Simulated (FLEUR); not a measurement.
## FeClO: which magnetic order is lowest

A self-consistent run ends on one state, which hangs on the start. Several orders of FeClO are started in FLEUR and their energies compared.

Method: PBE with U = 4.5 eV on Fe d; all-electron FLAPW, Dirac cores, scalar-relativistic bands, in FLEUR MaX-R8.1.

The database entry behind the starting cell differs from later determinations by our own check (an axis about 3.3 % short against later determinations), so it need not match the best structure at ambient conditions.

## (1) The structure

It takes space group Pmmn (No. 59, orthorhombic). The conventional cell has a = 3.300 Å, b = 3.750 Å, c = 7.650 Å, α = 90.00°, β = 90.00°, γ = 90.00°. Nearest to Fe lie 4 O at 1.88 to 2.15 Å and 2 Cl at 2.29 Å. Nearest to Cl lie 2 Fe at 2.29 Å. Nearest to O lie 4 Fe at 1.88 to 2.15 Å. Farther neighbours and most contacts between anions are not listed.

As a file:

```
Fe Cl O
1.0
     3.30000    0.00000    0.00000
     0.00000    3.75000    0.00000
     0.00000    0.00000    7.65000
Fe Cl O
2 2 2
Direct
  0.00000 0.50000 0.09700
  0.50000 0.00000 0.90300
  0.50000 0.50000 0.30500
  0.00000 0.00000 0.69500
  0.50000 0.50000 0.91700
  0.00000 0.00000 0.08300
```

## (2) Run 1 (ferro ++)

The parallel start comes first: it shows whether parallel moments hold. The U counters the self-interaction that shrinks the moments of a localised shell.

inpgen writes inp.xml from crystal.txt; cutoffs, mixing, functional, smearing and local orbitals are then set in the file. The k list default-1 (kpts.xml, not shown) is a Γ-centred 8×6×4 mesh; where the ranks do not divide the number of points, some are split in two of half the weight.

Contents of inp.xml:

```
<?xml version="1.0" encoding="UTF-8" standalone="no"?>
<fleurInput fleurInputVersion="0.39">
   <comment>
      FeClO
   </comment>
   <calculationSetup>
      <cutoffs Kmax="4.4" Gmax="13.2" GmaxXC="13.2" numbands="0"/>
      <scfLoop itmax="120" minDistance="0.0001" maxIterBroyd="15" imix="Anderson" alpha="0.05" precondParam="0.0" spinf="2.0" sdNocoIR="T"/>
      <coreElectrons ctail="T" frcor="F" kcrel="0" coretail_lmax="0"/>
      <xcFunctional name="pbe" relativisticCorrections="F"/>
      <magnetism jspins="2"/>
      <soc l_soc="F" theta="0.0" phi="0.0" spav="F"/>
      <expertModes spex="0" secvar="F"/>
      <geometryOptimization l_f="F" forcealpha="1.0" forcemix="BFGS" epsdisp="0.00001" epsforce="0.00001"/>
      <ldaU l_linMix="F" mixParam="0.05" spinf="1.0"/>
   </calculationSetup>
   <cell>
      <bzIntegration valenceElectrons="58.0" mode="hist" fermiSmearingEnergy="0.00183747">
         <kPointListSelection listName="default-1"/>
         <xi:include xmlns:xi="http://www.w3.org/2001/XInclude" href="kpts.xml"> </xi:include>
      </bzIntegration>
      <xi:include xmlns:xi="http://www.w3.org/2001/XInclude" href="sym.xml"> </xi:include>
      <bulkLattice scale="1.0">
         <bravaisMatrix>
            <row-1>    6.2360962111799996     0.0000000000000000     0.0000000000000000</row-1>
            <row-2>    0.0000000000000000     7.0864729672499998     0.0000000000000000</row-2>
            <row-3>    0.0000000000000000     0.0000000000000000    14.4564048531899996</row-3>
         </bravaisMatrix>
      </bulkLattice>
   </cell>
   <atomSpecies>
      <species name="Iron (Fe) 4.001" element="Fe" atomicNumber="26">
         <mtSphere radius="2.21" gridPoints="731" logIncrement="0.017"/>
         <atomicCutoffs lmax="8" lnonsphr="6"/>
         <electronConfig flipSpins="F">
            <coreConfig>(1s1/2) (2s1/2) (2p1/2) (2p3/2)</coreConfig>
            <valenceConfig>(3s1/2) (3p1/2) (3p3/2) (4s1/2) (3d3/2) (3d5/2)</valenceConfig>
            <stateOccupation state="(3d3/2)" spinUp="2.0" spinDown="0.4"/>
            <stateOccupation state="(3d5/2)" spinUp="3.0" spinDown="0.6"/>
         </electronConfig>
         <energyParameters s="4" p="4" d="3" f="4"/>
         <ldaU l="2" U="4.5" J="0.0" l_amf="F"/>
         <lo type="SCLO" l="0" n="3" eDeriv="0"/>
         <lo type="SCLO" l="1" n="3" eDeriv="0"/>
      </species>
      <species name="Chlorine (Cl)" element="Cl" atomicNumber="17">
         <mtSphere radius="2.01" gridPoints="665" logIncrement="0.017"/>
         <atomicCutoffs lmax="8" lnonsphr="6"/>
         <electronConfig flipSpins="F">
            <coreConfig>(1s1/2) (2s1/2) (2p1/2) (2p3/2)</coreConfig>
            <valenceConfig>(3s1/2) (3p1/2) (3p3/2)</valenceConfig>
            <stateOccupation state="(3p1/2)" spinUp="0.833333" spinDown="0.833333"/>
            <stateOccupation state="(3p3/2)" spinUp="1.666667" spinDown="1.666667"/>
         </electronConfig>
         <energyParameters s="3" p="3" d="3" f="4"/>
      </species>
      <species name="Oxygen (O)" element="O" atomicNumber="8">
         <mtSphere radius="1.25" gridPoints="415" logIncrement="0.025"/>
         <atomicCutoffs lmax="6" lnonsphr="4"/>
         <electronConfig flipSpins="F">
            <coreConfig>(1s1/2)</coreConfig>
            <valenceConfig>(2s1/2) (2p1/2) (2p3/2)</valenceConfig>
            <stateOccupation state="(2p1/2)" spinUp="0.666667" spinDown="0.666667"/>
            <stateOccupation state="(2p3/2)" spinUp="1.333333" spinDown="1.333333"/>
         </electronConfig>
         <energyParameters s="2" p="2" d="3" f="4"/>
      </species>
   </atomSpecies>
   <atomGroups>
      <atomGroup species="Iron (Fe) 4.001">
         <relPos label="                   1">-1.000/4.000 1.000/4.000 .0970000000</relPos>
         <relPos label="                   2">1.000/4.000 -1.000/4.000 -.0970000000</relPos>
         <force calculate="T" relaxXYZ="TTT"/>
      </atomGroup>
      <atomGroup species="Chlorine (Cl)">
         <relPos label="                   3">1.000/4.000 1.000/4.000 .3050000000</relPos>
         <relPos label="                   4">-1.000/4.000 -1.000/4.000 -.3050000000</relPos>
         <force calculate="T" relaxXYZ="TTT"/>
      </atomGroup>
      <atomGroup species="Oxygen (O)">
         <relPos label="                   5">1.000/4.000 1.000/4.000 -.0830000000</relPos>
         <relPos label="                   6">-1.000/4.000 -1.000/4.000 .0830000000</relPos>
         <force calculate="T" relaxXYZ="TTT"/>
      </atomGroup>
   </atomGroups>
   <output dos="F" band="F" slice="F">
      <bandDOS minEnergy="-.5*Htr" maxEnergy="0.5*Htr" sigma="0.015" storeEVData="T"/>
      <plotting iplot="0" polar="F">
         <plot TwoD="T" vec1="  1.0  0.0  0.0" vec2="  0.0  1.0  0.0" vec3="  0.0  0.0  1.0" zero="  0.0  0.0  0.0" file="plot"/>
      </plotting>
      <moessbauerParams electricFieldGradient="F" isomerShift="F" coreHyperfine="F" valenceHyperfine="F"/>
   </output>
</fleurInput>
```

Contents of crystal.txt:

```
FeClO
&input film=F cartesian=F /
3.30000000000  0.00000000000  0.00000000000
0.00000000000  3.75000000000  0.00000000000
0.00000000000  0.00000000000  7.65000000000
1.8897261246
1.0 1.0 1.0

6
26 0.00000000000  0.50000000000  0.09700000000 : 4.001
26 0.50000000000  0.00000000000  0.90300000000 : 4.001
17 0.50000000000  0.50000000000  0.30500000000
17 0.00000000000  0.00000000000  0.69500000000
8 0.50000000000  0.50000000000  0.91700000000
8 0.00000000000  0.00000000000  0.08300000000

&kpt div1=8 div2=6 div3=4 gamma=T /
```

The run is started by

```bash
OMP_NUM_THREADS=1 inpgen -f crystal.txt > inpgen.log  # inp.xml is then edited as shown
OMP_NUM_THREADS=1 mpirun -n 4 fleur_MPI > fleur.log
```

Output:

```text
Welcome to FLEUR        (www.flapw.de)
      MaX-Release 8.1          (www.max-centre.eu)

 ========== k-point set info ==========
 Selected k-point list: default-1
 k-point list type: mesh
 8 x 6 x 4
 Number of k points: 60

 ------------Calculation Setup---------------------------
 Number of MPI-tasks      :            4
 Number of PE/node        :            4
 Number of OMP-threads    :            1
 k-points in parallel     :            4
 pe's per k-point         :            1
 No of k-point loops      :           15
 Eigenvalue solver        :       lapack
 Number of basis functions:          984
 Approximate size of matrices (H+S) per k-point:         0.014 GB
 --------------------------------------------------------
 no density matrix found ... skipping LDA+U
 Reset of history
 Iteration:     1   Distance:      19.77092093 me/bohr^3
 Iteration:     2   Distance:      18.36335013 me/bohr^3
 Iteration:     3   Distance:      15.47957359 me/bohr^3
 Iteration:     4   Distance:       9.96390200 me/bohr^3
 Iteration:     5   Distance:      11.26463151 me/bohr^3
 Iteration:     6   Distance:       3.77326220 me/bohr^3
 Iteration:     7   Distance:       1.47507851 me/bohr^3
 Iteration:     8   Distance:       1.59257489 me/bohr^3
 Iteration:     9   Distance:       0.70509709 me/bohr^3
 Iteration:    10   Distance:       0.61747723 me/bohr^3
 Iteration:    11   Distance:       0.15695068 me/bohr^3
 Iteration:    12   Distance:       0.11983237 me/bohr^3
 Iteration:    13   Distance:       0.05501175 me/bohr^3
 Iteration:    14   Distance:       0.03981271 me/bohr^3
 Iteration:    15   Distance:       0.01688258 me/bohr^3
 Iteration:    16   Distance:       0.01502048 me/bohr^3
 Iteration:    17   Distance:       0.01177403 me/bohr^3
 Iteration:    18   Distance:       0.00705943 me/bohr^3
 Iteration:    19   Distance:       0.00267939 me/bohr^3
 Iteration:    20   Distance:       0.00091557 me/bohr^3
 Iteration:    21   Distance:       0.00086630 me/bohr^3
 Iteration:    22   Distance:       0.00025609 me/bohr^3
 Iteration:    23   Distance:       0.00006518 me/bohr^3

 ********************************************************************
 Run finished successfully
 Stop message:
   all done
 ********************************************************************

--- out.xml (last complete iteration) ---
<iteration numberForCurrentRun="   23" overallNumber="   23">
         [... left out ...]
         <bandgap value="0.8496540482" units="eV"/>
         <sumValenceSingleParticleEnergies value="-38.8927966490" units="Htr"/>
         <FermiEnergy value="0.1465911653" units="Htr"/>
         <valenceDensity>
            <mtCharges spin="1">
               <mtCharge atomType="1" total="9.2763666" s="1.1616225" p="3.1922695" d="4.8725579" f="0.0370502"/>
               <mtCharge atomType="2" total="2.6907847" s="0.8002859" p="1.8728542" d="0.0148059" f="0.0021089"/>
               <mtCharge atomType="3" total="2.1225970" s="0.6246223" p="1.4949556" d="0.0026448" f="0.0003161"/>
            </mtCharges>
            <mtCharges spin="2">
               <mtCharge atomType="1" total="5.0848211" s="1.1319177" p="3.1675550" d="0.7413053" f="0.0330654"/>
               <mtCharge atomType="2" total="2.4602139" s="0.7919482" p="1.6548482" d="0.0120389" f="0.0010670"/>
               <mtCharge atomType="3" total="1.7982401" s="0.6008112" p="1.1961161" d="0.0011590" f="0.0001355"/>
            </mtCharges>
            <spinDependentCharge spin="1" total="34.0000000" interstitial="5.8205034" mtSpheres="28.1794966"/>
            <spinDependentCharge spin="2" total="24.0000000" interstitial="5.3134498" mtSpheres="18.6865502"/>
            <totalCharge value="58.0000000000"/>
         </valenceDensity>
         [... left out ...]
         <allElectronCharges>
            <spinDependentCharge spin="1" total="56.0000000" interstitial="5.8205744" mtSpheres="50.1794256"/>
            <spinDependentCharge spin="2" total="46.0000000" interstitial="5.3135203" mtSpheres="40.6864797"/>
            <totalCharge value="101.9999999883"/>
         </allElectronCharges>
         <magneticMomentsInMTSpheres units="muBohr">
            <globalMagMoment atomType="1" vec="0.00000   0.00000   4.19155"/>
            <localMagMoment atomType="1" vec="0.00000   0.00000   4.19155"/>
            <globalMagMoment atomType="2" vec="0.00000   0.00000   0.23057"/>
            <localMagMoment atomType="2" vec="0.00000   0.00000   0.23057"/>
            <globalMagMoment atomType="3" vec="0.00000   0.00000   0.32436"/>
            <localMagMoment atomType="3" vec="0.00000   0.00000   0.32436"/>
         </magneticMomentsInMTSpheres>
         <moessbauerParams unitsHFF="kG" unitsIS="e/bohr^3" unitsEFG="Htr/bohr^2">
         </moessbauerParams>
         <totalEnergy value="    -3618.9499989439" units="Htr">
            <sumOfEigenvalues value="    -2080.6312759479">
               <coreElectrons value="-2041.7384792988"/>
               <valenceElectrons value="-38.8927966490"/>
            </sumOfEigenvalues>
            <densityCoulombPotentialIntegral value="-5498.7037674182"/>
            <densityEffectivePotentialIntegral value="-5739.0381078960"/>
            <chargeDenXCDenIntegral value="-185.5149123338"/>
            <FockExchangeEnergyValence value="0.0000000000"/>
            <FockExchangeEnergyCore value="0.0000000000"/>
            <atomTypeDependentContributions atomType="1">
               <electronNucleiInteractionDifferentMTs value="3032.8833625255"/>
               <MadelungTerm value="-20.9976833082"/>
            </atomTypeDependentContributions>
            <atomTypeDependentContributions atomType="2">
               <electronNucleiInteractionDifferentMTs value="1089.8528620621"/>
               <MadelungTerm value="-18.1277925526"/>
            </atomTypeDependentContributions>
            <atomTypeDependentContributions atomType="3">
               <electronNucleiInteractionDifferentMTs value="169.1117277774"/>
               <MadelungTerm value="-12.3269414439"/>
            </atomTypeDependentContributions>
            <dftUCorrection value="-0.8103348207"/>
            <tkbTimesEntropy value="0.0000000000"/>
            <freeEnergy value="-3618.9499989439"/>
            <extrapolationTo0K value="-3618.9499989439"/>
         </totalEnergy>
         <ldaUDensityMatrix>
            <densityMatrixFor spin="1" atomType="1" uIndex="1" l="2" U="4.50000000" J="0.00000000">
               (+0.97924,+0.00000) (+0.00000,+0.00000) (+0.01415,+0.00000) (+0.00000,+0.00000) (+0.01626,+0.00000)
               (+0.00000,+0.00000) (+0.97451,+0.00000) (+0.00000,+0.00000) (-0.01087,+0.00000) (+0.00000,+0.00000)
               (+0.01415,+0.00000) (+0.00000,+0.00000) (+0.96506,+0.00000) (+0.00000,+0.00000) (+0.01415,+0.00000)
               (+0.00000,+0.00000) (-0.01087,+0.00000) (+0.00000,+0.00000) (+0.97451,+0.00000) (+0.00000,+0.00000)
               (+0.01626,+0.00000) (+0.00000,+0.00000) (+0.01415,+0.00000) (+0.00000,+0.00000) (+0.97924,+0.00000)
            </densityMatrixFor>
            <densityMatrixFor spin="2" atomType="1" uIndex="1" l="2" U="4.50000000" J="0.00000000">
               (+0.15052,+0.00000) (+0.00000,+0.00000) (+0.06062,+0.00000) (+0.00000,+0.00000) (+0.06142,+0.00000)
               (+0.00000,+0.00000) (+0.17522,+0.00000) (+0.00000,+0.00000) (-0.08056,+0.00000) (+0.00000,+0.00000)
               (+0.06062,+0.00000) (+0.00000,+0.00000) (+0.08982,+0.00000) (+0.00000,+0.00000) (+0.06062,+0.00000)
               (+0.00000,+0.00000) (-0.08056,+0.00000) (+0.00000,+0.00000) (+0.17522,+0.00000) (+0.00000,+0.00000)
               (+0.06142,+0.00000) (+0.00000,+0.00000) (+0.06062,+0.00000) (+0.00000,+0.00000) (+0.15052,+0.00000)
            </densityMatrixFor>
         </ldaUDensityMatrix>
         <ldaUDensityMatrixConvergence>
            <distance spin="1" distance="0.000001"/>
            <distance spin="2" distance="0.000002"/>
         </ldaUDensityMatrixConvergence>
         <densityConvergence units="me/bohr^3">
            <chargeDensity spin="1" distance="0.0000446131"/>
            <chargeDensity spin="2" distance="0.0000428266"/>
            <overallChargeDensity distance="0.0000651820"/>
            <spinDensity distance="0.0000583111"/>
         </densityConvergence>
      </iteration>
```

The job ended after 1.9 min (4 MPI ranks of AMD EPYC 9R45, shared host; peak memory 0.48 GiB).

Spin moment in the muffin-tin sphere by atom:

| atom | spin moment in the muffin-tin sphere (μB) |
| --- | --- |
| Fe1 | 4.19 |
| Fe2 | 4.19 |
| Cl3 | 0.23 |
| Cl4 | 0.23 |
| O5 | 0.32 |
| O6 | 0.32 |

This step gave:

```yaml
free_energy: -98476.6462 eV
program_s_band_gap_on_this_mesh_in_a_metal_only_a_level_spacing: 0.8497 eV
magnetization: 10 μB
final_state: ferromagnetic
```

After 23 cycles the largest moment stands at 4.19 μB.

(Part 1 of 3 ends here.)

[Logs and program files are shortened in this print: banners, set-up blocks, solver, clock and traceback lines can be left out without a mark of their own.]

[Logs are printed without paths, hosts, clocks, repeated set-up lines and the standing remarks that a program may print on its own settings, such as how far it seeks lower states.]

[Hosts, paths, dates, database ids (printed as entryN), source tags and the programs' standing remarks are cut or masked in the printed files.]

[Where a cell is said to come from a database of computed structures, the database is the Materials Project.]
